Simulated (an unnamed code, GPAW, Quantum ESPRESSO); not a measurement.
# Bands by layer and vacuum level of monolayer T-TiO2, part 2 of 7

Aim: the bands that angle-resolved photoemission would see on monolayer T-TiO2, and the vacuum level.

unnamed code, Quantum ESPRESSO 7.5 and GPAW 26.7.0; DFT, LDA, plane-wave PAW, default files, scalar-relativistic (the session's first sound run).

So far, gap on the k-mesh (eV): step 2 (the crystal that the slab is cut from) 2.62.

### Step 4. Bands by layer

The main run: bands along the zone's path, the projected DOS and the planar potential.

Input file input.yaml:

```yaml
crystal:
  lattice:
    - [2.9946624031, -3.0e-10, 0.0]
    - [-1.4973312013, 2.593453717, 0.0]
    - [0.0, 0.0, 16.9352701432]
  atoms:
    - { symbol: O, position: [0.0, 0.0, 0.5545597814] }
    - { symbol: Ti, position: [0.6666666667, 0.3333333333, 0.5] }
    - { symbol: O, position: [0.3333333333, 0.6666666667, 0.4454402186] }
kpoints:
  mp_grid: { grid: [12, 12, 1] }
scf:
  occupations: { method: fermi_dirac, width: 0.02 }
  n_extra_bands: 8
hamiltonian:
  xc: lda
  pseudopotentials: { kind: paw }
output:
  forces: true
  write_potential: true
  volumetric_format: []
  efg: { contact_densities: true }
  dos:
    projected: true
    de: 0.05
    e_range: [-30, 12]
    method: { smearing: { sigma: 0.12, scheme: gaussian } }
  eigenstates:
    kpoints:
      - [0.33333333, 0.33333333, 0.0]
      - [0.31666667, 0.31666667, 0.0]
      - [0.3, 0.3, 0.0]
      - [0.28333333, 0.28333333, 0.0]
      - [0.26666667, 0.26666667, 0.0]
      - [0.25, 0.25, 0.0]
      # [... 40 more points ...]
      - [0.36666667, 0.26666667, 0.0]
      - [0.35, 0.3, 0.0]
    e_range: [-8.0, 6.0]
    unfold:
      supercell_matrix: [[1, 0, 0], [0, 1, 0], [0, 0, 1]]
      layers:
        axis: 3
        edges: [0.209246, 0.415916, 0.464571, 0.535429, 0.584083, 0.790753]
```

The run is started by

```sh
$ dft run input.yaml --threads 4 --pin off --max-ram 12288MiB --backend cpu --events-out ev --progress --plain --runs-dir out
```

Numbers of over 12 decimals in the logs are rounded to 6 here.

The log of the run:

```text
[...]
Crystal: 3 atoms, lattice volume = 131.528 Å³
Basis set: ecut = 420 eV, 2493 PW (Γ)
Bands: 20, of which v1, the nominal top of the filled ones, is band 12 counted from 1 (11 counted from 0)
Symmetry: 12 space group operations
[...]
k-points: 19 of 144
[...]
SCF iter   1: F=—  HF=-3564.645041 eV  |F-HF|=—  |Δ(HF+E_count)|=         —  Δρ=1.08e-2  dr2=1.46e-1  ethr=1.77e-3  ⟨swp⟩=7.6  Hψ=2218  notcnv=0
[...]
SCF iter   7: F=-3564.616542 eV  HF=-3564.616542 eV  |F-HF|=1.36e-8  |Δ(HF+E_count)|=   1.63e-6  Δρ=7.13e-6  dr2=5.05e-8  ethr=4.17e-10  ⟨swp⟩=18.4  Hψ=3559  notcnv=0
SCF 1 converged in 7 iterations: F = -3564.616542 eV  dr2 = 5.05e-8
[...]
SCF converged after 7 iterations
Free energy (F): -3564.616542 eV
[...]
Internal energy: -3564.616542 eV  (E = F + TS)
E sigma→0 (E₀):  -3564.616542 eV
Fermi energy:    -3.190344 eV
[...]
--- Forces (eV/Å), atoms counted from 1 ---
  atom   1  O     -0.00000000    -0.00000000     0.01801595
  atom   2  Ti     0.00000000    -0.00000000     0.00000000
  atom   3  O      0.00000000     0.00000000    -0.01801595
  max |Σ_I F_I| component: 9.25e-18 eV/Å
[...]
atom   1  O  V_zz =    -0.376959   η = 0.0000   by run symmetry: allowed
            electrostatic potential = -611.312818 V   contact ρ = 2125.912310 e/Å³
  atom   2  Ti V_zz =    +4.970503   η = 0.0000   by run symmetry: allowed
            electrostatic potential = -2513.972495 V   contact ρ = 56425.204289 e/Å³
  atom   3  O  V_zz =    -0.376959   η = 0.0000   by run symmetry: allowed
            electrostatic potential = -611.312818 V   contact ρ = 2125.912310 e/Å³
--- Band table (eV; the first three rows and the last of 19) ---
  k-point 0: bands = [... 8 lower, -8.2459, -5.2624, -4.7411, -4.7411, -1.8789, -1.8789, -0.0174, 2.6522, ... 4 higher]
  k-point 1: bands = [... 8 lower, -8.1510, -5.1930, -5.0242, -4.9055, -1.7591, -1.7035, -0.0498, 2.3657, ... 4 higher]
  k-point 2: bands = [... 8 lower, -7.8927, -5.9237, -5.2638, -4.7737, -1.5493, -1.3303, -0.1666, 1.8657, ... 4 higher]
  k-point 18: bands = [... 8 lower, -7.4745, -5.9479, -5.9479, -5.5887, -1.7453, -0.5347, -0.5347, 1.8859, ... 4 higher]
```

Run time: 2.2 s. Hardware: 4 threads of Intel Xeon Platinum 8488C (Sapphire Rapids), shared host; peak memory 0.5 GiB; 7.1 s of CPU time.

This step gave:

```yaml
free_energy: -3564.6165 eV
share_of_occupied_states_in_no_projected_shell: 0.0055 of the occupied states in the window
```

A(k,E), total over k along the path and E. Zero: valence-band maximum.

Ten even steps from '_' (0.02 eV⁻¹) to '@' (4.15 eV⁻¹), each cell a mean:
```
++++++++**++==----..____________--------------::::::--==++++
____________________________________________________________
____________________________________________________________
....__________::------------------::..____________________..
********####++::__________________..==**********************
____::--==--++****==..______..--++**========--------::..____
----..____________::++********--..__________..........::----
____________________________________________________________
____________________________________________________________
____________________________________________________________
____________....____________________________________________
______::--::::::----++######**++----::----::......__________
------..________--++++------==++----::____..::--------------
####++--::::--====..__________..--..::----++******====++**##
____::==++++----__________________--------::....::++**--..__
..::------::..______________________......--++++==..__----..
--........--++**==::..______..::==******++--::::------....--
**********++====**##@@@@@@@@@@%%**==--..____________..==****
______________________......________..::----::..::----::____
____________________________________________......__________
____________________________________________________________
____________________________________________________________
```
Columns: k along the path (Å⁻¹) from 0 to 3.31; rows upwards: E (eV) from -6.36 to 6.42.

A(k,E), top over k along the path and E. Zero: valence-band maximum.

Ten even steps from '0' (0.001 eV⁻¹) to '9' (0.268 eV⁻¹), each cell a mean:
```
111122222000000022221100000011
000000000000000000000000000000
000000000000000000000000000000
000000001111111111000000000000
111111100000000000110000001111
000111111000000001111111110000
000000000000000000000000000000
000000000000000000000000000000
000000000000000000000000000000
000000000000000000000000000000
000000110000000000100000000000
000343234443335554344321110000
233100001346664211000134444332
986411112000000010011355544689
001355320000000002344311245310
011111100000000000001233310110
110001455310001355433110111001
333443222466666422210000000233
000000000000000000012211111100
000000000000000000000001000000
000000000000000000000000000000
000000000000000000000000000000
```
Columns: k along the path (Å⁻¹) from 0 to 3.31; rows upwards: E (eV) from -6.36 to 6.42.

A(k,E), middle over k along the path and E. Zero: valence-band maximum.

Ten even steps from '_' (0.00 eV⁻¹) to '@' (2.26 eV⁻¹), each cell a mean:
```
############++==--..__________..--====================++####
____________________________________________________________
____________________________________________________________
......________::--------------------..________________......
@@%%@@@@@@@@##::__________________::**%%@@@@@@@@@@@@@@@@@@@@
__..::======**%%@@**::______..++####**++==========----....__
----::__________..--##@@@@@@%%++::__________........::------
____________________________________________________________
____________________________________________________________
____________________________________________________________
____________________________________________________________
______......__......::::..::::::............________________
......__________..::::..............________................
====--............______________..____....::::::::::::::====
____..::::::....__________________..........____..::--..____
__..........____________________________....::::::____....__
..________::--==--::__________..--====----::..........____..
----======--::--==++**########++==--::..______________::----
______________________________________..::::......::::..____
______________________________________________....__________
____________________________________________________________
____________________________________________________________
```
Columns: k along the path (Å⁻¹) from 0 to 3.31; rows upwards: E (eV) from -6.36 to 6.42.

Peaks of A(k,E) at the labelled points: for each region the eleven nearest the zero at most, each over 6 % of that point's highest, and the highest may be left out; weight and spread sum the levels within three half widths or 0.3 eV, so near peaks share levels. Peaks of the spectral function, the first 40 of 64 rows:

```csv
point,weight on,E (eV),A (1/eV),weight near the peak,rms spread of levels (eV)
K,total,-3.64,8.014,2,0
K,total,-2.94,4.101,1,0
K,total,-1.42,8.161,2,0
K,total,-1.06,4.376,1,0
K,total,2.78,4.008,1,0
K,total,4,7.964,2,0
K,total,6.42,7.953,2,0
K,top,-3.64,0.265,0.066,0
K,top,-2.94,0.138,0.033,0
K,top,-1.42,0.719,0.179,0
K,top,-1.06,0.196,0.041,0
K,top,2.78,0.074,0.019,0
K,top,4,0.122,0.031,0
K,top,6.42,0.127,0.032,0
K,middle,-3.64,2.518,0.63,0
K,middle,-2.94,0.872,0.209,0
K,middle,-1.42,2.822,0.702,0
K,middle,-1.06,0.658,0.13,0
K,middle,2.78,2.663,0.664,0
K,middle,4,6.135,1.542,0
K,middle,6.42,5.71,1.436,0
Γ,total,-3.92,8.446,3,0.093
Γ,total,-3.72,5.135,3,0.093
Γ,total,-0.74,4.132,1,0
Γ,total,-0.22,7.963,2,0
Γ,total,2.66,7.888,2,0
Γ,total,4.52,3.974,1,0
Γ,top,-3.72,0.431,0.13,0.078
Γ,top,-0.74,0.5,0.126,0
Γ,top,-0.22,0.207,0.05,0
Γ,top,4.52,0.135,0.034,0
Γ,middle,-3.92,3.612,1.245,0.092
Γ,middle,-3.72,2.024,1.245,0.092
Γ,middle,-0.74,1.25,0.31,0
Γ,middle,-0.22,1.05,0.258,0
Γ,middle,2.66,6.233,1.582,0
Γ,middle,4.52,2.063,0.518,0
M,total,-4.68,4,1,0
M,total,-2.9,4.326,2,0.139
M,total,-2.62,4.312,2,0.139
```

The DOS has structure finer than the step of the table below, so its rows give means over 1 eV, whole bins alone (the curve runs from -19.0 to 8.36 eV). Peaks (eV: height): total -15.6: 4.90, -1.7: 5.35, 3.8: 7.59, 6.5: 5.63; O 2p -3.9: 3.13, -3.4: 2.89, -1.7: 4.29, -0.1: 2.67; Ti 3d -3.9: 1.35, 3.2: 3.67, 3.8: 6.42, 6.4: 3.70; Ti 4s -16.9: 0.198, -16.6: 0.220, -16.3: 0.275, 8.2: 0.172; Ti 4p* -15.6: 0.129, 6.4: 0.204, 7.7: 0.161, 8.3: 0.554.

* holds the states left over by the projection beside any projected weight of its own. The DOS by E, zero at the valence-band maximum; means over each step; values in states/eV/cell:

```csv
E (eV),total,O 2p,Ti 3d,Ti 4s,Ti 4p*,O 2s
-18,5.8e-4,9.0e-6,1.1e-5,2.0e-4,7.6e-7,3.5e-4
-17,0.516,0.00796,0.0106,0.141,0.00814,0.348
-16,3.07,0.0209,0.282,0.116,0.0623,2.59
-15,0.409,0.00139,0.0147,0.00151,0.0102,0.380
-14,0,0,0,0,0,0
-13,0,0,0,0,0,0
-12,0,0,0,0,0,0
-11,0,0,0,0,0,0
-10,0,0,0,0,0,0
-9,0,0,0,0,0,0
-8,0,0,0,0,0,0
-7,0,0,0,0,0,0
-6,0,0,0,0,0,0
-5,0.194,0.123,0.0524,0.0146,0.00129,0.00277
-4,2.65,1.78,0.742,0.0597,0.0346,0.0313
-3,2.81,2.07,0.587,0.0591,0.0373,0.0543
-2,2.79,2.24,0.412,0.0459,0.0456,0.0422
-1,2.15,1.89,0.193,0.00771,0.0356,0.0201
0,1.41,1.37,0.0256,0.00133,0.0161,0.00364
1,0,0,0,0,0,0
2,0.00324,6.3e-5,0.00316,8.6e-7,8.0e-6,0
3,2.47,0.314,2.10,0.0208,0.0285,0.0158
4,3.45,0.605,2.78,0.0194,0.0462,0.00452
5,0.0692,0.0196,0.0450,0.00143,0.00288,2.5e-4
6,2.01,0.427,1.32,0.00551,0.0793,0.179
7,2.00,0.625,1.26,0.0117,0.0578,0.0490
```

Simulated valence spectra by photon energy, shown to 13 eV, since a deeper line would dwarf them at some energies; the 100 % can be that line's tail at the edge; this run's widths, added to any smearing of the DOS itself: Gaussian 0.45 eV, Lorentzian 0.05 eV plus 0.03 an eV of depth. The intensity by binding energy, zero at the valence-band maximum; values in % of the maximum within 13 eV:

```csv
binding energy (eV),21.2 eV,60 eV,1486.7 eV,9251.7 eV
-1.0,0.794,0.795,0.966,1.28
-0.5,3.06,2.96,2.79,2.36
0.0,42.4,40.2,33.7,19.3
0.5,62.3,59.6,51.4,32.6
1.0,45.7,44.8,40.5,30.3
1.5,92.0,91.7,91.1,87.5
2.0,69.7,69.8,68.8,72.3
2.5,44.9,44.9,46.8,58.7
3.0,68.8,70.5,75.0,88.3
3.5,85.3,88.7,85.7,78.9
4.0,70.1,73.2,71.8,73.5
4.5,25.9,27.1,29.3,43.6
5.0,5.18,5.43,6.31,10.0
5.5,1.50,1.59,2.23,3.70
6.0,0.844,0.912,1.59,2.97
6.5,0.562,0.625,1.38,2.82
7.0,0.407,0.469,1.30,2.88
7.5,0.311,0.376,1.31,3.06
8.0,0.246,0.316,1.38,3.33
8.5,0.200,0.277,1.49,3.70
9.0,0.166,0.253,1.64,4.19
9.5,0.140,0.240,1.86,4.81
10.0,0.120,0.236,2.14,5.61
10.5,0.104,0.242,2.52,6.65
11.0,0.0913,0.258,3.02,8.05
11.5,-,0.286,3.72,9.96
12.0,-,0.334,4.72,12.7
12.5,-,0.410,6.22,16.7
```

Maxima picked by a test of local sharpness, so broad peaks and shoulders can be missing; peaks within 0.45 eV of a curve's cut are left out. Valence peaks, by row:

```csv
photon energy (eV),binding energy (eV),height (% of the maximum within 13 eV),main shell,its share (%)
21.2,3.461,85.53,O 2p,72.34
21.2,1.661,100,O 2p,84.7
21.2,0.411,63.52,O 2p,96.91
60,15.81,28.39,O 2s,74.49
60,3.461,88.9,O 2p,65.6
60,1.661,100,O 2p,79.83
60,0.411,60.63,O 2p,95.69
1487,15.81,496,O 2s,97.82
1487,3.411,86.46,O 2p,54.02
1487,1.661,100,O 2p,63.87
1487,0.411,51.95,O 2p,89.35
9252,15.81,1328,O 2s,97.41
9252,3.111,89.37,O 2s,44.34
9252,1.661,100,O 2s,43.51
9252,0.511,32.81,O 2p,65.17
```

From the valence-band maximum. Planar mean, electrostatic potential against z:

z (Å), planar mean, electrostatic potential (eV) and a bar from the least value:
```
      0.0        8.5 ##############################
      0.5        8.5 ##############################
      1.0        8.5 ##############################
      1.5        8.5 ##############################
      2.0        8.5 ##############################
      2.5        8.5 ##############################
      3.0        8.5 ##############################
      3.5        8.5 ##############################
      4.0        8.5 ##############################
      4.5        8.5 ##############################
      5.0        8.5 ##############################
      5.5        8.5 ##############################
      6.0        8.4 ##############################
      6.5        7.9 #############################
      7.0        3.6 #######################
      7.5       -5.7 ########
      8.0      -10.5 #
      8.5      -10.9 
      9.0      -10.3 #
      9.5       -4.6 ##########
     10.0        4.9 ########################
     10.5        8.0 #############################
     11.0        8.4 ##############################
     11.5        8.5 ##############################
     12.0        8.5 ##############################
     12.5        8.5 ##############################
     13.0        8.5 ##############################
     13.5        8.5 ##############################
     14.0        8.5 ##############################
     14.5        8.5 ##############################
     15.0        8.5 ##############################
     15.5        8.5 ##############################
     16.0        8.5 ##############################
     16.5        8.5 ##############################
```

(Continued in part 3 of 7.)

[Logs are printed without paths, hosts, clocks, repeated set-up lines and the standing remarks that a program may print on its own settings, such as how far it seeks lower states.]

[Hosts, paths, dates, database ids (printed as entryN), source tags and the programs' standing remarks are cut or masked in the printed files.]

[Maps of the electrostatic potential energy from the unnamed code leave out the sawtooth potential of an applied field or a dipole correction, so their vacuum need not be flat; work functions include it.]
